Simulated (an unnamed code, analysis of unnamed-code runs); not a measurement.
## CaCd2P2(001): segregation of V_P

How does the energy of V_P change with depth under the (001) face of CaCd2P2? Model: a cell of 40 host atoms with 1 P taken out, a symmetric slab with vacuum.

Main program and level: unnamed code; plane-wave PAW DFT, PBEsol; a slab with vacuum, neutral defects.

Report form: the programs' logs are mostly left out.

## (1) The starting structure

The cell holds 39 atoms: 8 Ca, 16 Cd and 15 P. Its edges and angles: a = 8.585 Å, b = 8.585 Å, c = 25.000 Å, α = 90.0°, β = 90.0°, γ = 120.0°. It derives from CaCd2P2 (space group P-3m1), repeated 2×2×1. Vacuum lies along c. Nearest the centre at fractional (0.333, 0.166, 0.707): Cd6 at 2.53 Å, Cd15 at 2.53 Å, Cd25 at 2.53 Å, Ca31 at 3.03 Å, Ca21 at 3.03 Å, Ca2 at 3.03 Å, P9 at 4.19 Å, P28 at 4.19 Å.

Structure file:

```xyz
39
Lattice="8.5846 0.0000 0.0000 -4.2923 7.4345 0.0000 0.0000 0.0000 25.0000" Properties=species:S:1:pos:R:3
Ca   -0.0008   -0.0076    9.0791
Ca   -0.0012   -0.0060   15.9352
Cd    2.1466    1.2271    6.8090
Cd   -0.0016    2.4690   11.5487
Cd    2.1456    1.2322   13.4739
Cd   -0.0028    2.4743   18.2040
P     0.0015    2.4682    7.3367
P     2.1447    1.2313   10.7146
P    -0.0020    2.4719   14.3027
Ca   -2.1458    3.7081    9.0802
Ca   -2.1493    3.7143   15.9367
Cd   -0.0018    4.9463    6.8075
Cd   -2.1477    6.1889   11.5418
Cd   -0.0016    4.9507   13.4705
Cd   -2.1492    6.1915   18.2086
P    -2.1476    6.1842    7.3403
P    -0.0010    4.9480   10.7158
P    -2.1472    6.1888   14.3011
P    -0.0029    4.9526   17.6754
Ca    4.2924   -0.0094    9.0791
Ca    4.2899   -0.0057   15.9383
Cd    6.4399    1.2287    6.8113
Cd    4.2907    2.4683   11.5472
Cd    6.4371    1.2318   13.4735
Cd    4.2910    2.4726   18.2056
P     4.2927    2.4670    7.3361
P     6.4372    1.2308   10.7147
P     4.2918    2.4727   14.3020
P     6.4365    1.2335   17.6787
Ca    2.1442    3.7064    9.0789
Ca    2.1448    3.7129   15.9372
Cd    4.2904    4.9458    6.8125
Cd    2.1461    6.1873   11.5430
Cd    4.2922    4.9507   13.4684
Cd    2.1443    6.1901   18.2076
P     2.1444    6.1848    7.3403
P     4.2916    4.9469   10.7139
P     2.1454    6.1890   14.3010
P     4.2906    4.9511   17.6802
```

The cell's shortest repeat is 8.6 Å.

## (2) The clean slab

The slab is cut stoichiometric, symmetric and without a dipole, at the in-plane lattice of the database's bulk structure, and all its atoms relax. Miller indices refer to pymatgen's conventional standard cell, whose axes can be ordered otherwise than in the space-group symbol.

The input, slab/input.yaml:

```yaml
crystal:
  lattice:
    - [4.292307, 0.0, 0.0]
    - [-2.146153, 3.717247, 0.0]
    - [0.0, 0.0, 25.0]
  atoms:
    - { symbol: Ca, position: [0.0, 0.0, 0.358891] }
    - { symbol: Ca, position: [0.0, 0.0, 0.641109] }
    - { symbol: Cd, position: [0.6666667, 0.3333333, 0.256758] }
    - { symbol: Cd, position: [0.3333333, 0.6666667, 0.461024] }
    - { symbol: Cd, position: [0.6666667, 0.3333333, 0.538976] }
    - { symbol: Cd, position: [0.3333333, 0.6666667, 0.743242] }
    - { symbol: P, position: [0.3333333, 0.6666667, 0.2910098] }
    - { symbol: P, position: [0.6666667, 0.3333333, 0.4267723] }
    - { symbol: P, position: [0.3333333, 0.6666667, 0.5732277] }
    - { symbol: P, position: [0.6666667, 0.3333333, 0.7089902] }
basis:
  ecutwfc: 420
  xc_grid: 2
hamiltonian:
  xc: pbesol
kpoints:
  mp_grid: { grid: [4, 4, 1] }
scf:
  occupations: { method: fermi_dirac, width: 0.01 }
  max_iter: 80
relax:
  f_tol: 0.01
  max_steps: 100
  random_displacement: { amplitude: 0.03, seed: 2679 }
output:
  forces: true
  eigenvalues: true
```

On the command line:

```sh
$ dft run input.yaml --threads 8 --pin off --max-ram 18841MiB --backend cpu --events-out ev --progress --plain --runs-dir out
```

Elapsed: 19 s, on 8 threads of Arm Neoverse V1, shared host; peak memory 1.3 GiB.

Step by step:

| step | energy less that of the first step (eV) | largest force component (eV/Å) |
| --- | --- | --- |
| 1 | 0.0000 | 0.8683 |
| 2 | -0.2455 | 0.2309 |
| 3 | -0.2946 | 0.0879 |
| 4 | -0.2966 | 0.0037 |
| 5 | -0.2966 | 0.0037 |

The atoms that moved most (Å, from the sites as typed, ahead of the random displacement, the mean shift of all atoms taken out):

| atom | dx | dy | dz | length |
| --- | --- | --- | --- | --- |
| Cd6 | -0.002 | -0.001 | -0.397 | 0.397 |
| Cd3 | 0.002 | 0.001 | 0.397 | 0.397 |
| Ca2 | -0.001 | -0.001 | -0.109 | 0.109 |
| Ca1 | 0.001 | 0.001 | 0.109 | 0.109 |
| P10 | -0.002 | -0.001 | -0.088 | 0.088 |
| P7 | 0.002 | 0.001 | 0.088 | 0.088 |
| P8 | 0.001 | 0.000 | 0.034 | 0.034 |
| P9 | -0.001 | -0.001 | -0.034 | 0.034 |

With the common shift taken out, atoms move by up to 0.40 Å from the bulk-cut sites, and by up to 0.40 Å along the normal.

On a dense mesh the slab's energy differs by 17 meV an atom, so the supercells take one more k-point along each vector.

## (3) Does the supercell reconstruct?

The clean supercell is relaxed from displaced atoms, since a reconstruction that only the larger cell allows would otherwise be counted to the defect.

The input, pristine.relax/input.yaml:

```yaml
crystal:
  lattice:
    - [8.584614, 0.0, 0.0]
    - [-4.292306, 7.434494, 0.0]
    - [0.0, 0.0, 25.0]
  atoms:
    - { symbol: Ca, position: [-0.00041705, -0.00089539, 0.36356395] }
    - { symbol: Ca, position: [-0.00085833, -0.00109165, 0.63709505] }
    - { symbol: Cd, position: [0.3329651, 0.16578703, 0.27298445] }
    - { symbol: Cd, position: [0.16613854, 0.33237707, 0.4620532] }
[... 30 atom lines left out ...]
    - { symbol: Cd, position: [0.83255891, 0.66560004, 0.53860749] }
    - { symbol: Cd, position: [0.66576787, 0.83223939, 0.72767461] }
    - { symbol: P, position: [0.66628705, 0.83244287, 0.29487092] }
    - { symbol: P, position: [0.83283417, 0.66572459, 0.42846001] }
    - { symbol: P, position: [0.66586712, 0.83225605, 0.57220059] }
    - { symbol: P, position: [0.83243514, 0.66556701, 0.70578807] }
basis:
  ecutwfc: 420
  xc_grid: 2
hamiltonian:
  xc: pbesol
kpoints:
  mp_grid: { grid: [3, 3, 1] }
scf:
  occupations: { method: fermi_dirac, width: 0.01 }
  max_iter: 100
output:
  forces: true
relax:
  f_tol: 0.015
  max_steps: 80
  random_displacement: { amplitude: 0.05, seed: 2688 }
```

Run time: 2.4 min. Hardware: 8 threads; peak memory 8.7 GiB.

Atoms end at most 0.04 Å from the small cell's positions, so the small cell's structure is at least a local minimum.

## (4) The defect, layer by layer

Each layer's defect is relaxed from random displacements. Layer 1 is shown in full.

The input, layer1_M1.relax/input.yaml:

```yaml
crystal:
  lattice:
    - [8.584614, 0.0, 0.0]
    - [-4.292306, 7.434494, 0.0]
    - [0.0, 0.0, 25.0]
  atoms:
    - { symbol: Ca, position: [-0.00060603, -0.00102106, 0.36316328] }
    - { symbol: Ca, position: [-0.00054112, -0.00081212, 0.63740944] }
    - { symbol: Cd, position: [0.33257464, 0.16505171, 0.27235839] }
    - { symbol: Cd, position: [0.16586719, 0.33210038, 0.46194922] }
    - { symbol: Cd, position: [0.3328079, 0.16573941, 0.53895611] }
    - { symbol: Cd, position: [0.16607735, 0.33281661, 0.72815923] }
    - { symbol: P, position: [0.16616974, 0.3319965, 0.29346967] }
    - { symbol: P, position: [0.33263937, 0.165619, 0.42858374] }
[... 27 atom lines left out ...]
    - { symbol: P, position: [0.66574308, 0.83190137, 0.29361312] }
    - { symbol: P, position: [0.83262099, 0.66539646, 0.42855667] }
    - { symbol: P, position: [0.66614232, 0.83246896, 0.57203943] }
    - { symbol: P, position: [0.83278434, 0.6659676, 0.70720953] }
basis:
  ecutwfc: 420
  xc_grid: 2
hamiltonian:
  xc: pbesol
kpoints:
  mp_grid: { grid: [3, 3, 1] }
magnetization:
  spin_polarized: true
  initial_magnetization: 1
  spin_locking: { lock_magnetization: hard }
scf:
  occupations: { method: fermi_dirac, width: 0.01 }
  max_iter: 80
output:
  forces: true
relax:
  f_tol: 0.03
  max_steps: 90
  random_displacement: { amplitude: 0.05, seed: 2680 }
```

Run time: 6.1 min. Hardware: 8 threads; peak memory 14 GiB; 42 min of CPU time.

Step by step:

| step | energy less that of the first step (eV) | largest force component (eV/Å) |
| --- | --- | --- |
| 1 | 0.0000 | 0.7110 |
| 2 | -0.3656 | 0.1916 |
| 3 | -0.4361 | 0.0489 |
| 4 | -0.4387 | 0.0179 |

The atoms that moved most (Å, from the sites as typed, ahead of the random displacement, the mean shift of all atoms taken out):

| atom | dx | dy | dz | length |
| --- | --- | --- | --- | --- |
| Cd6 | 0.197 | -0.116 | -0.145 | 0.271 |
| Cd15 | 0.003 | 0.221 | -0.150 | 0.267 |
| Cd25 | -0.189 | -0.111 | -0.143 | 0.262 |
| Ca21 | 0.131 | -0.076 | -0.042 | 0.157 |
| Ca2 | -0.129 | -0.076 | -0.040 | 0.155 |
| Ca31 | 0.001 | 0.146 | -0.041 | 0.151 |
| P38 | -0.001 | -0.001 | -0.092 | 0.092 |
| Ca11 | 0.003 | -0.005 | 0.091 | 0.092 |

The relaxed structure:

```xyz
39
Lattice="8.5846 0.0000 0.0000 -4.2923 7.4345 0.0000 0.0000 0.0000 25.0000" Properties=species:S:1:pos:R:3
Ca    0.0165    0.0039    9.0912
Ca   -0.1201   -0.0737   15.8922
Cd    2.1548    1.2397    6.8090
Cd    0.0176    2.4731   11.5673
Cd    2.1548    1.2392   13.5052
Cd    0.2047    2.3667   18.0564
P     0.0104    2.4771    7.3481
P     2.1545    1.2393   10.7339
P     0.0182    2.4726   14.3582
Ca   -2.1378    3.7182    9.0892
Ca   -2.1363    3.7175   16.0252
Cd    0.0090    4.9568    6.8264
Cd   -2.1378    6.2062   11.5687
Cd   -0.0247    4.9371   13.4704
Cd   -2.1363    6.4208   18.0562
P    -2.1379    6.1982    7.3467
P    -0.0034    4.9498   10.7304
P    -2.1378    6.2066   14.3588
P     0.0129    4.9588   17.6810
Ca    4.2924    0.0040    9.0917
Ca    4.4309   -0.0734   15.8929
Cd    6.4465    1.2385    6.8271
Cd    4.2914    2.4729   11.5676
Cd    6.4472    1.2779   13.4686
Cd    4.1121    2.3695   18.0598
P     4.2985    2.4773    7.3493
P     6.4469    1.2529   10.7290
P     4.2916    2.4726   14.3583
P     6.4482    1.2356   17.6831
Ca    2.1544    3.7087    9.0908
Ca    2.1563    3.8665   15.8934
Cd    4.2998    4.9567    6.8253
Cd    2.1546    6.1954   11.4974
Cd    4.3338    4.9370   13.4700
Cd    2.1554    6.1957   18.2358
P     2.1545    6.1956    7.3645
P     4.3124    4.9496   10.7300
P     2.1547    6.1957   14.2056
P     4.2989    4.9598   17.6824
```

Neighbours of the ideal centre at the end:

| atom | distance (Å) |
| --- | --- |
| Cd6 | 2.277 |
| Cd15 | 2.280 |
| Cd25 | 2.304 |
| Ca2 | 3.167 |
| Ca31 | 3.180 |
| Ca21 | 3.183 |
| P9 | 4.132 |
| P18 | 4.133 |
| P28 | 4.144 |
| Cd5 | 4.173 |

All relaxations:

| layer | depth (Å) | moment (μB) | outcome | structures computed | largest displacement from the input (Å) | time |
| --- | --- | --- | --- | --- | --- | --- |
| 1 | 0.53 | 1 | converged | 4 | 0.27 | 6.1 min |
| 2 | 3.91 | 1 | converged | 4 | 0.23 | 6.1 min |

The relaxation ends 11 meV an atom lower than the displaced start, with a largest force component of 0.018 eV/Å.

## (5) Energies and states

Single points on the relaxed structures give the energies, all at one sampling, and show where the defect's states lie.

The input, layer2_M1.point.pbesol/input.yaml:

```yaml
crystal:
  lattice:
    - [8.584614, 0.0, 0.0]
    - [-4.292306, 7.434494, 0.0]
    - [0.0, 0.0, 25.0]
  atoms:
    - { symbol: Ca, position: [9.242e-05, 0.00090274, 0.36433098] }
    - { symbol: Ca, position: [-0.00842511, -0.01591366, 0.63625094] }
[... 1 atom line left out ...]
    - { symbol: Cd, position: [0.16491801, 0.33041882, 0.47075737] }
    - { symbol: Cd, position: [0.32179766, 0.17559022, 0.54034125] }
[... 5 atom lines left out ...]
    - { symbol: Ca, position: [-0.0085819, 0.50599912, 0.63626579] }
[... 2 atom lines left out ...]
    - { symbol: Cd, position: [0.32102016, 0.64308076, 0.54010657] }
[... 9 atom lines left out ...]
    - { symbol: Cd, position: [0.85274196, 0.17549452, 0.54016238] }
[... 6 atom lines left out ...]
    - { symbol: Ca, position: [0.51359908, 0.50634889, 0.63636156] }
[... 7 atom lines left out ...]
    - { symbol: P, position: [0.83235435, 0.66531623, 0.70685307] }
basis:
  ecutwfc: 420
  xc_grid: 2
hamiltonian:
  xc: pbesol
kpoints:
  mp_grid: { grid: [3, 3, 1] }
magnetization:
  spin_polarized: true
  initial_magnetization: 1
  spin_locking: { lock_magnetization: hard }
scf:
  occupations: { method: fermi_dirac, width: 0.01 }
  max_iter: 80
output:
  forces: true
  eigenvalues: true
  eigenstates: { localisation: true }
  populations: true
checkpoint:
  write: "../layer2_M1.point.pbesol.run"
  compress: false
  write_wavefunctions: false
  write_every: 100000
```

The job ended after 3.6 min (8 threads; peak memory 14 GiB).

States next to the filling edge at the first k-point, on the run's own zero (eigenstates.tsv). The participation number counts the atoms that a state is spread over, of 39; bands count from 0.

| spin | band | energy (eV) | occupation | participation | largest share on | share |
| --- | --- | --- | --- | --- | --- | --- |
| down | 231 | 2.485 | 1.00 | 16.8 | P37 | 0.14 |
| down | 232 | 2.554 | 1.00 | 22.5 | P37 | 0.09 |
| down | 233 | 2.864 | 1.00 | 11.5 | P9 | 0.15 |
| down | 234 | 2.865 | 1.00 | 11.5 | P19 | 0.15 |
| down | 235 | 3.305 | 1.00 | 12.3 | P7 | 0.12 |
| down | 236 | 3.305 | 1.00 | 12.3 | P7 | 0.12 |
| down | 237 | 4.130 | 0.00 | 22.9 | Cd6 | 0.08 |
| down | 238 | 4.284 | 0.00 | 30.4 | Cd13 | 0.06 |
| down | 239 | 4.608 | 0.00 | 25.5 | Ca2 | 0.07 |
| down | 240 | 4.609 | 0.00 | 25.6 | Ca11 | 0.07 |
| down | 241 | 4.647 | 0.00 | 25.5 | Cd34 | 0.10 |
| up | 232 | 2.523 | 1.00 | 20.8 | P37 | 0.10 |
| up | 233 | 2.848 | 1.00 | 11.3 | P9 | 0.15 |
| up | 234 | 2.848 | 1.00 | 11.3 | P19 | 0.15 |
| up | 235 | 3.298 | 1.00 | 12.2 | P7 | 0.13 |
| up | 236 | 3.299 | 1.00 | 12.2 | P7 | 0.13 |
| up | 237 | 4.072 | 1.00 | 22.9 | Cd6 | 0.08 |
| up | 238 | 4.271 | 0.00 | 30.4 | Cd13 | 0.06 |
| up | 239 | 4.556 | 0.00 | 24.1 | Ca2 | 0.07 |
| up | 240 | 4.557 | 0.00 | 24.1 | Ca11 | 0.07 |
| up | 241 | 4.627 | 0.00 | 25.0 | Cd34 | 0.11 |
| up | 242 | 4.734 | 0.00 | 22.2 | Cd6 | 0.08 |

Valence electrons by atom (Löwdin), nearest atoms first, with the excess over far atoms of the same element, which can also hold differences between inequivalent host sites (the log counts sites from 0):

| atom | distance from the centre (Å) | electrons | excess |
| --- | --- | --- | --- |
| Cd14 | 2.44 | 19.077 | 0.229 |
| Cd5 | 2.46 | 19.076 | 0.229 |
| Cd24 | 2.46 | 19.075 | 0.228 |
| Cd4 | 2.53 | 18.970 | 0.123 |
| Ca31 | 3.04 | 8.538 | 0.062 |
| Ca11 | 3.04 | 8.539 | 0.063 |
| Ca2 | 3.05 | 8.538 | 0.062 |
| Cd6 | 3.81 | 18.846 | -0.001 |

The largest moments in the atoms' spheres: Cd14 0.04, Cd24 0.04, Cd5 0.04, Ca2 0.02, Ca11 0.02, Ca31 0.02 μB.

Against the clean slab and P (black phosphorus):

| layer | depth (Å) | total moment (μB) | formation energy (eV) | against the deepest layer (eV) |
| --- | --- | --- | --- | --- |
| 1 | 0.53 | 1 | 2.39 | 0.24 |
| 2 | 3.91 | 1 | 2.15 | 0.00 |

## (6) What came out

* highest less deepest of the layers obtained (PBEsol): 0.24 eV
* layer of the lowest energy (PBEsol): 2

What this shows: Under PBEsol V_P is 0.24 eV higher in layer 1 than in layer 2, 3.9 Å down, so of the sites run the one at the surface is the less favoured. The clean slab's gap at this sampling is 0.87 eV. Limits: neutral states alone; one site a layer, which need not be the same crystallographic site in every layer, at most four layers; one defect on one side of the slab, 8.6 Å from its images and with no dipole correction; the deepest layer of so thin a slab is not yet bulk, and the thickness was not varied; the in-plane lattice is the database's, not relaxed here; no adsorbates, no temperature.

[Logs are printed without paths, hosts, clocks, repeated set-up lines and the standing remarks that a program may print on its own settings, such as how far it seeks lower states.]

[Hosts, paths, dates, database ids (printed as entryN), source tags and the programs' standing remarks are cut or masked in the printed files.]

[Maps of the electrostatic potential energy from the unnamed code leave out the sawtooth potential of an applied field or a dipole correction, so their vacuum need not be flat.]
